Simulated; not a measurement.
# Pt_Mg (+1) in a 72-atom cell of MgF2 (P4_2/mnm)

Aim: the structure, spin and electronic states of Pt_Mg in MgF2 (P4_2/mnm) with charge +1. The model is a cell of 72 host atoms with 1 Mg taken out and 1 Pt put in.

Method: plane-wave PAW DFT, PBEsol; relaxation and single points of a defect supercell at fixed charge in a uniform background.

## (1) Starting point

The cell holds 72 atoms: 23 Mg, 48 F and 1 Pt. Cell: a = 9.279 Å, b = 9.279 Å, c = 9.191 Å, α = 90.0°, β = 90.0°, γ = 90.0°. It derives from MgF2 (space group P4_2/mnm). Nearest the centre at fractional (0.500, 0.500, 0.667): Pt68 at 0.00 Å, F15 at 1.99 Å, F71 at 1.99 Å, F28 at 2.00 Å, F54 at 2.00 Å, F34 at 2.00 Å, F48 at 2.00 Å, Mg62 at 3.06 Å. The cell carries charge +1.

Structure file:

```xyz
72
Lattice="9.2787 0.0000 0.0000 0.0000 9.2787 0.0000 0.0000 0.0000 9.1909" Properties=species:S:1:pos:R:3 pbc="T T T"
Mg    2.3197    2.3197    1.5318
Mg    0.0000    0.0000    0.0000
F     3.2315    3.2315    0.0000
F     3.7276    0.9118    1.5318
F     1.4079    1.4079    0.0000
F     0.9118    3.7276    1.5318
Mg    2.3197    2.3197    4.5955
Mg    0.0000    0.0000    3.0636
F     3.2315    3.2315    3.0636
F     3.7276    0.9118    4.5955
F     1.4079    1.4079    3.0636
F     0.9118    3.7276    4.5955
Mg    2.3197    2.3197    7.6591
Mg    0.0000    0.0000    6.1273
F     3.2315    3.2315    6.1273
F     3.7276    0.9118    7.6591
F     1.4079    1.4079    6.1273
F     0.9118    3.7276    7.6591
Mg    2.3197    6.9591    1.5318
Mg    0.0000    4.6394    0.0000
F     3.2315    7.8709    0.0000
F     3.7276    5.5512    1.5318
F     1.4079    6.0472    0.0000
F     0.9118    8.3669    1.5318
Mg    2.3197    6.9591    4.5955
Mg    0.0000    4.6394    3.0636
F     3.2315    7.8709    3.0636
F     3.7276    5.5512    4.5955
F     1.4079    6.0472    3.0636
F     0.9118    8.3669    4.5955
Mg    2.3197    6.9591    7.6591
Mg    0.0000    4.6394    6.1273
F     3.2315    7.8709    6.1273
F     3.7276    5.5512    7.6591
F     1.4079    6.0472    6.1273
F     0.9118    8.3669    7.6591
Mg    6.9591    2.3197    1.5318
Mg    4.6394    0.0000    0.0000
F     7.8709    3.2315    0.0000
F     8.3669    0.9118    1.5318
F     6.0472    1.4079    0.0000
F     5.5512    3.7276    1.5318
Mg    6.9591    2.3197    4.5955
Mg    4.6394    0.0000    3.0636
F     7.8709    3.2315    3.0636
F     8.3669    0.9118    4.5955
F     6.0472    1.4079    3.0636
F     5.5512    3.7276    4.5955
Mg    6.9591    2.3197    7.6591
Mg    4.6394    0.0000    6.1273
F     7.8709    3.2315    6.1273
F     8.3669    0.9118    7.6591
F     6.0472    1.4079    6.1273
F     5.5512    3.7276    7.6591
Mg    6.9591    6.9591    1.5318
Mg    4.6394    4.6394    0.0000
F     7.8709    7.8709    0.0000
F     8.3669    5.5512    1.5318
F     6.0472    6.0472    0.0000
F     5.5512    8.3669    1.5318
Mg    6.9591    6.9591    4.5955
Mg    4.6394    4.6394    3.0636
F     7.8709    7.8709    3.0636
F     8.3669    5.5512    4.5955
F     6.0472    6.0472    3.0636
F     5.5512    8.3669    4.5955
Mg    6.9591    6.9591    7.6591
Pt    4.6394    4.6394    6.1273
F     7.8709    7.8709    6.1273
F     8.3669    5.5512    7.6591
F     6.0472    6.0472    6.1273
F     5.5512    8.3669    7.6591
```

The host's dielectric constants go in as inputs: (2.03, 2.03, 2.06) for the electrons alone, (5.73, 5.73, 4.84) with the ions, from a response run on this crystal (DFPT, PBEsol) at that run's own cell.

The cell's shortest repeat is 9.2 Å.

Spin is on, and the cell's moment is fixed at 1 μB.

## (2) Geometry, PBEsol

Each atom starts 0.05 Å or so off its site in a random direction: a symmetric start keeps its symmetry, and would miss off-centre moves and Jahn–Teller distortions. Forces are taken at one point at (¼, ¼, ¼). The cell holds 1 electron fewer than the neutral one, with a uniform background that keeps it neutral on the whole. The electron count is odd, so at least one spin is unpaired; this run locks the moment at 1 μB.

File qp1_M1.relax/input.yaml:

```yaml
crystal:
  lattice:
    - [4.63936861, 0.0, 0.0]
    - [0.0, 4.63936861, 0.0]
    - [0.0, 0.0, 3.06364118]
  atoms:
    - { symbol: Mg, position: [0.5, 0.5, 0.5] }
    - { symbol: Mg, position: [0.0, 0.0, 0.0] }
    - { symbol: F, position: [0.69653738, 0.69653738, 0.0] }
    - { symbol: F, position: [0.80346262, 0.19653738, 0.5] }
    - { symbol: F, position: [0.30346262, 0.30346262, 0.0] }
    - { symbol: F, position: [0.19653738, 0.80346262, 0.5] }
  supercell: [2, 2, 3]
  defects: [{ substitution: { at: 67, symbol: Pt } }]
total_charge: 1
basis:
  ecutwfc: 420
  xc_grid: 2
hamiltonian:
  xc: pbesol
  pseudopotentials: { kind: paw, paw: { folder: soft_1 }, xc_functional: pbe }
kpoints:
  mp_grid: { grid: [1, 1, 1], shift: [0.25, 0.25, 0.25] }
magnetization:
  spin_polarized: true
  initial_magnetization: 1
  spin_locking: { lock_magnetization: hard }
scf:
  occupations: { method: fixed }
  max_iter: 100
output:
  forces: true
  charged_corrections: { epsilon: [2.03, 2.03, 2.06], static_epsilon: [5.73, 5.73, 4.84] }
relax:
  f_tol: 0.02
  max_steps: 80
  random_displacement: { amplitude: 0.05, seed: 7737 }
checkpoint:
  write: "../qp1_M1.relax.run"
  compress: false
  write_wavefunctions: true
  write_every: 100000
```

The run is started by

```console
$ dft run input.yaml --threads 4 --pin off --max-ram 7536MiB --backend cpu --events-out ev --progress --plain --runs-dir out
```

Numbers of over 12 decimals in the logs are rounded to 6 here.

The program printed:

```text
[... repeated set-up lines and file paths are left out, and long positions are rounded to six places ...]
Engine: dft, aarch64-unknown-linux-gnu
Pseudopotentials: kind: paw
Pseudopotential: Mg, paw, valence charge 10, recommended cutoff 420 eV (normal), soft_1/Mg.paw
Pseudopotential: F, paw, valence charge 7, recommended cutoff 420 eV (normal), soft_1/F.paw
Pseudopotential: Pt, paw, valence charge 18, recommended cutoff 420 eV (normal), soft_1/Pt.paw
Functional definition: PBEsol
  exchange = pbesol_x
  correlation = pbesol_c
Crystal: 72 atoms, lattice volume = 791.292 Å³
Basis set: ecut = 420 eV, 15483 PW (Γ), exchange–correlation on 128×128×128 points (8 copies of the dense FFT grid, shifted against one another)
Bands: 364, of which v1, the nominal top of the filled ones, is band 292 counted from 1 (291 counted from 0)
Symmetry: 1 space group operations
k-points: 1
Non-local potential: Mg, projectors of the file, l = 0: 3, l = 1: 2, l = 2: 1
Non-local potential: F, projectors of the file, l = 0: 2, l = 1: 2, l = 2: 1
Non-local potential: Pt, projectors of the file, l = 0: 3, l = 1: 2, l = 2: 2, l = 3: 1
PAW form: soft (Blöchl's): semilocal exchange-correlation on the pseudo side does not see the compensation charge
PAW frozen core: Mg, regenerated for the run's functional, and the local potential with it (the file was generated under x = pbe(κ = 0.804, μ = 0.219515), c = pbe(β = 0.066725))
PAW frozen core: F, regenerated for the run's functional, and the local potential with it (the file was generated under x = pbe(κ = 0.804, μ = 0.219515), c = pbe(β = 0.066725))
PAW frozen core: Pt, regenerated for the run's functional, and the local potential with it (the file was generated under x = pbe(κ = 0.804, μ = 0.219515), c = pbe(β = 0.066725))
PAW one-centre angular grid: Mg, 110 points (default); XC on 64 Gauss nodes
PAW one-centre angular grid: F, 110 points (default); XC on 64 Gauss nodes
PAW one-centre angular grid: Pt, 590 points (default); XC on 64 Gauss nodes
Initial density: superposition of atomic densities (chi_scale 0.1, normalization cell, long waves kept (reshape's long-wave potential 0.15 eV rms))
Starting moments: Σ|m| = 1 μB on 72 of 72 sites
Initial wavefunctions: pseudopotential atomic-orbital guess
Functional: x = pbesol(κ = 0.804, μ = 0.123457), c = pbesol(β = 0.046)
SCF iter   1: F=—  HF=-94925.922775 eV  |F-HF|=—  |Δ(HF+E_count)|=         —  Δρ=6.12e-2 (↑6.01e-2 ↓6.12e-2)  dr2=7.82e1  dr2_m=4.30e-1  M=1.000 μB ∫|m|=1.080 μB  β_m=0.30  ethr=3.10e-3  ⟨swp⟩=5.0  Hψ=2148  notcnv=0  defer=140
preconditioner: auto → Resta (q_TF=auto, 2.593 Å⁻¹)  ε∞=3.1  [insulator: Δε(μ)=0.357 eV  Ē_g=18.223 eV  n_scr=250 (ndim 8)  ℏωp=26.1 eV  f_vac=0.006  ε∞_Penn≈3.1]
spin=Collinear: Resta preconditioning applied to the charge; magnetization (m = ρ↑ − ρ↓) channel mixes plain (no charge-response kernel on spin).
SCF iter   2: F=—  HF=-94908.039676 eV  |F-HF|=—  |Δ(HF+E_count)|=    1.79e1  Δρ=3.61e-2 (↑3.51e-2 ↓3.61e-2)  dr2=2.99e1  dr2_m=2.79e-1  M=1.000 μB ∫|m|=1.073 μB  β_m=0.48  ethr=3.10e-3  ⟨swp⟩=3.0  Hψ=1328  notcnv=0  defer=135
SCF iter   3: F=—  HF=-94899.909719 eV  |F-HF|=—  |Δ(HF+E_count)|=    8.13e0  Δρ=1.18e-2 (↑1.15e-2 ↓1.18e-2)  dr2=4.63e0  dr2_m=3.22e-2  M=1.000 μB ∫|m|=1.057 μB  β_m=0.59  ethr=3.10e-3  ⟨swp⟩=2.0  Hψ=1320  notcnv=0  defer=140
SCF iter   4: F=—  HF=-94898.850438 eV  |F-HF|=—  |Δ(HF+E_count)|=    1.06e0  Δρ=1.03e-2 (↑1.03e-2 ↓3.82e-3)  dr2=7.90e-1  dr2_m=1.58e-1  M=1.000 μB ∫|m|=1.051 μB  β_m=0.61  ethr=7.94e-4  ⟨swp⟩=3.0  Hψ=1002  notcnv=0  defer=141
SCF iter   5: F=—  HF=-94898.852387 eV  |F-HF|=—  |Δ(HF+E_count)|=   1.95e-3  Δρ=1.07e-2 (↑1.07e-2 ↓2.11e-3)  dr2=5.65e-1  dr2_m=1.80e-1  M=1.000 μB ∫|m|=1.051 μB  β_m=0.51  ethr=1.35e-4  ⟨swp⟩=3.0  Hψ=1346  notcnv=0  defer=141
SCF iter   6: F=—  HF=-94898.797426 eV  |F-HF|=—  |Δ(HF+E_count)|=   5.50e-2  Δρ=3.83e-3 (↑3.83e-3 ↓1.19e-3)  dr2=8.81e-2  dr2_m=2.27e-2  M=1.000 μB ∫|m|=1.053 μB  β_m=0.52  ethr=9.69e-5  ⟨swp⟩=2.5  Hψ=1057  notcnv=0  defer=141
SCF iter   7: F=—  HF=-94898.792809 eV  |F-HF|=—  |Δ(HF+E_count)|=   4.62e-3  Δρ=2.16e-3 (↑2.16e-3 ↓6.57e-4)  dr2=2.41e-2  dr2_m=7.97e-3  M=1.000 μB ∫|m|=1.057 μB  β_m=0.76  ethr=1.51e-5  ⟨swp⟩=3.0  Hψ=1065  notcnv=0  defer=141
SCF iter   8: F=—  HF=-94898.799186 eV  |F-HF|=—  |Δ(HF+E_count)|=   6.38e-3  Δρ=1.84e-3 (↑1.84e-3 ↓4.69e-4)  dr2=1.61e-2  dr2_m=5.64e-3  M=1.000 μB ∫|m|=1.070 μB  β_m=0.65  ethr=4.13e-6  ⟨swp⟩=2.5  Hψ=1369  notcnv=0  defer=141
SCF iter   9: F=—  HF=-94898.798030 eV  |F-HF|=—  |Δ(HF+E_count)|=   1.16e-3  Δρ=6.73e-4 (↑6.73e-4 ↓1.49e-4)  dr2=2.37e-3  dr2_m=7.33e-4  M=1.000 μB ∫|m|=1.067 μB  β_m=0.75  ethr=2.76e-6  ⟨swp⟩=2.0  Hψ=1060  notcnv=0  defer=141
SCF iter  10: F=—  HF=-94898.799957 eV  |F-HF|=—  |Δ(HF+E_count)|=   1.93e-3  Δρ=3.78e-4 (↑3.78e-4 ↓3.59e-5)  dr2=5.88e-4  dr2_m=2.51e-4  M=1.000 μB ∫|m|=1.062 μB  β_m=0.88  ethr=4.07e-7  ⟨swp⟩=2.0  Hψ=1059  notcnv=0  defer=137
SCF iter  11: F=—  HF=-94898.799955 eV  |F-HF|=—  |Δ(HF+E_count)|=   2.27e-6  Δρ=1.23e-4 (↑1.23e-4 ↓5.17e-5)  dr2=8.57e-5  dr2_m=2.56e-5  M=1.000 μB ∫|m|=1.065 μB  β_m=0.67  ethr=1.01e-7  ⟨swp⟩=2.0  Hψ=1082  notcnv=0  defer=139
SCF iter  12: F=—  HF=-94898.799950 eV  |F-HF|=—  |Δ(HF+E_count)|=   5.39e-6  Δρ=1.65e-4 (↑1.65e-4 ↓1.88e-5)  dr2=1.01e-4  dr2_m=5.06e-5  M=1.000 μB ∫|m|=1.065 μB  β_m=0.84  ethr=1.47e-8  ⟨swp⟩=2.0  Hψ=982  notcnv=0  defer=139
SCF iter  13: F=—  HF=-94898.799945 eV  |F-HF|=—  |Δ(HF+E_count)|=   4.55e-6  Δρ=6.93e-5 (↑6.93e-5 ↓7.27e-6)  dr2=1.90e-5  dr2_m=8.62e-6  M=1.000 μB ∫|m|=1.064 μB  β_m=0.92  ethr=1.47e-8  ⟨swp⟩=2.0  Hψ=859  notcnv=0  defer=141
SCF iter  14: F=-94898.799944 eV  HF=-94898.799944 eV  |F-HF|=1.67e-7  |Δ(HF+E_count)|=   1.17e-6  Δρ=3.86e-6 (↑3.86e-6 ↓3.33e-6)  dr2=1.98e-7  dr2_m=9.66e-9  M=1.000 μB ∫|m|=1.064 μB  ethr=1.72e-9  ⟨swp⟩=3.0  Hψ=1878  notcnv=0
SCF 1 converged in 14 iterations: F = -94898.799944 eV  dr2 = 1.98e-7
  greatest PAW one-centre occupation: 1.000 electrons in one spin orbital (limit 2), on the Mg atom at site 12 (counted from 0), in its partial waves of l = 0
relax step   1: F+E_penalty+E_count = -94898.79994388 eV  Δ(F+E_penalty+E_count) = +0.000e0 eV  max|allowed force component| = 3.167e0 eV/Å  Δτ_max = 0.0000 Å  (14 SCF iters, dr2 threshold 1.00e-5 eV, accepted)
[... the SCF cycles and remarks between the steps are left out from here to the last step ...]
relax step   2: F+E_penalty+E_count = -94899.72695288 eV  Δ(F+E_penalty+E_count) = -9.270e-1 eV  max|allowed force component| = 7.537e-1 eV/Å  Δτ_max = 0.0840 Å  (6 SCF iters, dr2 threshold 1.00e-4 eV, accepted)
relax step   3: F+E_penalty+E_count = -94900.20236499 eV  Δ(F+E_penalty+E_count) = -4.754e-1 eV  max|allowed force component| = 1.825e-1 eV/Å  Δτ_max = 0.0598 Å  (6 SCF iters, dr2 threshold 3.55e-5 eV, accepted)
relax step   4: F+E_penalty+E_count = -94900.04736864 eV  Δ(F+E_penalty+E_count) = +1.550e-1 eV  max|allowed force component| = 7.398e-1 eV/Å  Δτ_max = 0.2000 Å  (8 SCF iters, dr2 threshold 2.08e-6 eV, rejected (line search))
relax step   5: F+E_penalty+E_count = -94900.26904181 eV  Δ(F+E_penalty+E_count) = -6.668e-2 eV  max|allowed force component| = 1.937e-1 eV/Å  Δτ_max = 0.0449 Å  (9 SCF iters, accepted)
relax step   6: F+E_penalty+E_count = -94900.18287977 eV  Δ(F+E_penalty+E_count) = +8.616e-2 eV  max|allowed force component| = 6.569e-1 eV/Å  Δτ_max = 0.1000 Å  (7 SCF iters, dr2 threshold 2.35e-6 eV, rejected (line search))
relax step   7: F+E_penalty+E_count = -94900.29047213 eV  Δ(F+E_penalty+E_count) = -2.143e-2 eV  max|allowed force component| = 1.007e-1 eV/Å  Δτ_max = 0.0500 Å  (9 SCF iters, accepted)
relax step   8: F+E_penalty+E_count = -94900.29324814 eV  Δ(F+E_penalty+E_count) = -2.776e-3 eV  max|allowed force component| = 3.086e-2 eV/Å  Δτ_max = 0.0173 Å  (5 SCF iters, dr2 threshold 2.74e-6 eV, accepted)
relax step   9: F+E_penalty+E_count = -94900.29360784 eV  Δ(F+E_penalty+E_count) = -3.597e-4 eV  max|allowed force component| = 2.228e-2 eV/Å  Δτ_max = 0.0033 Å  (6 SCF iters, accepted)
SCF iter   1: F=—  HF=-94900.291748 eV  |F-HF|=—  |Δ(HF+E_count)|=         —  Δρ=1.02e-4 (↑8.73e-5 ↓1.02e-4)  dr2=9.57e-5  dr2_m=5.32e-6  M=1.000 μB ∫|m|=1.043 μB  β_m=0.30  ethr=2.29e-7  ⟨swp⟩=4.0  Hψ=1392  notcnv=0  defer=141
SCF iter   2: F=—  HF=-94900.293668 eV  |F-HF|=—  |Δ(HF+E_count)|=   1.92e-3  Δρ=7.19e-5 (↑6.20e-5 ↓7.19e-5)  dr2=4.88e-5  dr2_m=2.72e-6  M=1.000 μB ∫|m|=1.043 μB  β_m=0.65  ethr=1.64e-8  ⟨swp⟩=1.0  Hψ=780  notcnv=0  defer=134
SCF iter   3: F=—  HF=-94900.293664 eV  |F-HF|=—  |Δ(HF+E_count)|=   4.54e-6  Δρ=7.84e-6 (↑7.20e-6 ↓7.84e-6)  dr2=1.09e-6  dr2_m=7.71e-9  M=1.000 μB ∫|m|=1.043 μB  β_m=0.61  ethr=8.37e-9  ⟨swp⟩=2.0  Hψ=1126  notcnv=0  defer=134
SCF iter   4: F=—  HF=-94900.293664 eV  |F-HF|=—  |Δ(HF+E_count)|=   8.05e-8  Δρ=2.75e-6 (↑2.57e-6 ↓2.75e-6)  dr2=1.18e-7  dr2_m=1.39e-9  M=1.000 μB ∫|m|=1.043 μB  β_m=0.70  ethr=1.87e-10  ⟨swp⟩=2.0  Hψ=1129  notcnv=0  defer=134
SCF iter   5: F=-94900.293664 eV  HF=-94900.293664 eV  |F-HF|=1.67e-9  |Δ(HF+E_count)|=   4.67e-8  Δρ=9.31e-7 (↑9.15e-7 ↓9.31e-7)  dr2=1.71e-8  dr2_m=9.30e-11  M=1.000 μB ∫|m|=1.043 μB  ethr=1.72e-11  ⟨swp⟩=3.0  Hψ=1854  notcnv=0
SCF 10 converged in 5 iterations: F = -94900.293664 eV  dr2 = 1.71e-8
relax step  10: F+E_penalty+E_count = -94900.29366379 eV  Δ(F+E_penalty+E_count) = -5.595e-5 eV  max|allowed force component| = 1.752e-3 eV/Å  Δτ_max = 0.0016 Å  (5 SCF iters, accepted)
NSCF: frozen V_eff on 1 k-points
the band table was solved once a step of the walk had ended and its energy, with any forces and stress, was formed, with the checks that follow a solve (2976 applications of the Hamiltonian). They found nothing against the state; [...]
SCF converged after 5 iterations
Magnetization: 1.0000 μB (292.0000 up, 291.0000 down)
Absolute magnetization: 1.0436 μB (∫|ρ↑−ρ↓|, with the PAW one-centre terms)
Spin contamination: 0.0008 ħ² per cell (⟨S²⟩ above its minimum at these occupations)
Per-site moments (μB) at R_I (Å): [(-2.8513282661198445e-6, 0.819862), (5.533152820657125e-7, 0.816284), (0.000123408, 0.819827), [... 69 left out ...]
Free energy (F): -94900.293664 eV
Harris-Foulkes:  -94900.293664 eV  (|F-HF|=1.67e-9)
Internal energy: -94900.293664 eV  (E = F + TS)
E sigma→0 (E₀):  -94900.293664 eV
Fermi energy:    4.889473 (↑ 4.889473, ↓ 3.618981) eV
--- Per-component energies (eV) ---
  E_band       = -9855.783752
  E_kinetic    = 11757.094072
  E_local      = -66907.640674  (includes V_loc(G=0)·N_el)
  E_nonlocal   = 8899.860350
  E_hartree    = 23481.720620
  E_xc         = -4499.582710
  E_vxc        = -5784.021811  (∫ρ·V_xc dr)
  E_paw        = -25527.593315  (= ΣΔE_a)
  E_vpaw       = -4784.547056  (= ΣTr[D̂ρ^β])
  E_aug_tail   = 0.031370  (compensation charges beyond the density's cutoff)
  E_ewald      = -42107.861488
  E_core_change = 3.678112  (= ΣΔE_core)
  E_smearing   = -0.000000  (= −TS)
  E_closure    = 0.000000  (closes the sum)
  E_deformation_potential = 13.077105  (in the stress; not in F)
  Σ components = -94900.293664   (vs F -94900.293664, Δ=0.00e0)
--- Forces (eV/Å), atoms counted from 1 ---
  atom   1  Mg     0.00004909     0.00019604    -0.00030383
  atom   2  Mg     0.00009175    -0.00045103     0.00013446
  [... 12 atoms left out ...]
  atom  15  F     -0.00118296    -0.00126463     0.00020633
  [... 12 atoms left out ...]
  atom  28  F     -0.00004411     0.00019902     0.00078738
  [... 5 atoms left out ...]
  atom  34  F      0.00076548    -0.00095871    -0.00129401
  atom  35  F      0.00038088    -0.00039693    -0.00009210
  [... 12 atoms left out ...]
  atom  48  F      0.00058653    -0.00019218     0.00029982
  [... 5 atoms left out ...]
  atom  54  F     -0.00002729    -0.00013921     0.00046659
  [... 1 atom left out ...]
  atom  56  Mg    -0.00094496     0.00087651    -0.00028680
  [... 5 atoms left out ...]
  atom  62  Mg     0.00110116    -0.00002235     0.00145066
  [... 5 atoms left out ...]
  atom  68  Pt    -0.00022266     0.00162864    -0.00175210
  [... 2 atoms left out ...]
  atom  71  F      0.00032666    -0.00003863     0.00119127
  [... 1 atom left out ...]
  max |Σ_I F_I| component: 3.43e-5 eV/Å
--- Charged-cell corrections in eV (Makov–Payne, q = +1.000 e, ε = [5.730, 5.730, 4.840]) ---
  F (periodic)     = -94900.293664  (uncorrected; the corrections below are reported, never added to it)
  E_corr1          = +0.406973  (monopole, q²α_M/2ε̄L, of the cell on which ε is isotropic)
  F Makov-Payne    = -94899.886691  (F + E_corr1; no measured alignment; for a localised charge, not one spread in a band: unchecked)
  no potential alignment in this run, which stands beside a crystal: run the host's input off dft write-host-input, and read the two finished runs by dft place-levels (neither reads a slab, a wire or a sheet, whose cell leaves a vacuum)
--- Band table (eV) ---
  k-point 0 ↑: bands = ["-94.4779", "-68.0119", "-68.0099", "-68.0073", [... 356 left out ...] "18.0907", "18.1251", "18.1780", "18.2372"]
  k-point 0 ↓: bands = ["-94.0887", "-68.0120", "-68.0099", "-68.0073", [... 356 left out ...] "18.0942", "18.1262", "18.1839", "18.2396"]
--- Relaxed structure (10 steps of the walk, 8 accepted, 0 SCFs on fresh bases) ---
  F+E_penalty+E_count = -94900.29366379 eV   max|allowed force component| = 1.752e-3 eV/Å
  atoms:
    - { symbol: Mg, position: [0.249909, 0.251035, 0.166732] }
    - { symbol: Mg, position: [0.000171, -0.000374, 0.002020] }
    [... 12 atoms left out ...]
    - { symbol: F, position: [0.348895, 0.349994, 0.666742] }
    [... 12 atoms left out ...]
    - { symbol: F, position: [0.403450, 0.596312, 0.498939] }
    [... 5 atoms left out ...]
    - { symbol: F, position: [0.393964, 0.605805, 0.853024] }
    - { symbol: F, position: [0.153385, 0.651298, 0.667428] }
    [... 12 atoms left out ...]
    - { symbol: F, position: [0.604667, 0.395130, 0.480440] }
    [... 5 atoms left out ...]
    - { symbol: F, position: [0.595216, 0.404609, 0.834493] }
    [... 1 atom left out ...]
    - { symbol: Mg, position: [0.496382, 0.503407, 0.007764] }
    [... 5 atoms left out ...]
    - { symbol: Mg, position: [0.502286, 0.497514, 0.325660] }
    [... 5 atoms left out ...]
    - { symbol: Pt, position: [0.499331, 0.500470, 0.666727] }
    [... 2 atoms left out ...]
    - { symbol: F, position: [0.649773, 0.650952, 0.666687] }
    [... 1 atom left out ...]
```

The job ended after 4.5 min (4 threads of Arm Neoverse V1, shared host; peak memory 3.2 GiB; 18 min of CPU time).

Relaxation path:

```
step  energy less that of the first step (eV)  largest force component (eV/Å)
   1                                   0.0000                          3.1667
   2                                  -0.9270                          0.7537
   3                                  -1.4024                          0.1825
   4                                  -1.2474                          0.7398
   5                                  -1.4691                          0.1937
   6                                  -1.3829                          0.6569
   7                                  -1.4905                          0.1007
   8                                  -1.4933                          0.0309
   9                                  -1.4937                          0.0223
  10                                  -1.4937                          0.0018
```

Relaxation steps 4, 6 were tried and not accepted.

The atoms that moved most (Å, from the sites as typed, ahead of the random displacement, the mean shift of all atoms taken out):

```
atom      dx      dy      dz  length
 F34  -0.066   0.066   0.180   0.203
 F48   0.066  -0.066  -0.180   0.203
Mg62   0.027  -0.027  -0.071   0.081
Mg56  -0.027   0.027   0.071   0.081
Mg61   0.045   0.039  -0.050   0.078
Mg13  -0.045  -0.039   0.050   0.078
Mg67   0.038   0.045   0.050   0.077
 Mg7  -0.038  -0.045  -0.050   0.077
```

The largest force component ends at 0.0018 eV/Å, within the tolerance of 0.02 eV/Å. The energy fell by 1.49 eV, counted from the randomly displaced start.

Neighbours of Pt68 at the end:

```
atom  distance (Å)
 F15         1.974
 F71         1.974
 F54         1.990
 F28         1.990
 F48         2.200
 F34         2.201
Mg56         3.135
Mg62         3.135
```

(Part 1 of 2 ends here.)

[Logs are printed without paths, hosts, clocks, repeated set-up lines and the standing remarks that a program may print on its own settings, such as how far it seeks lower states.]

[Hosts, paths, dates, database ids (printed as entryN), source tags and the programs' standing remarks are cut or masked in the printed files.]

[A defect's name tells the site on which it was built; relaxed atoms can leave that site.]

[For some hosts the program warned that the k-mesh of the response run may be too coarse for force constants and the static dielectric constant; such warnings are not shown here.]
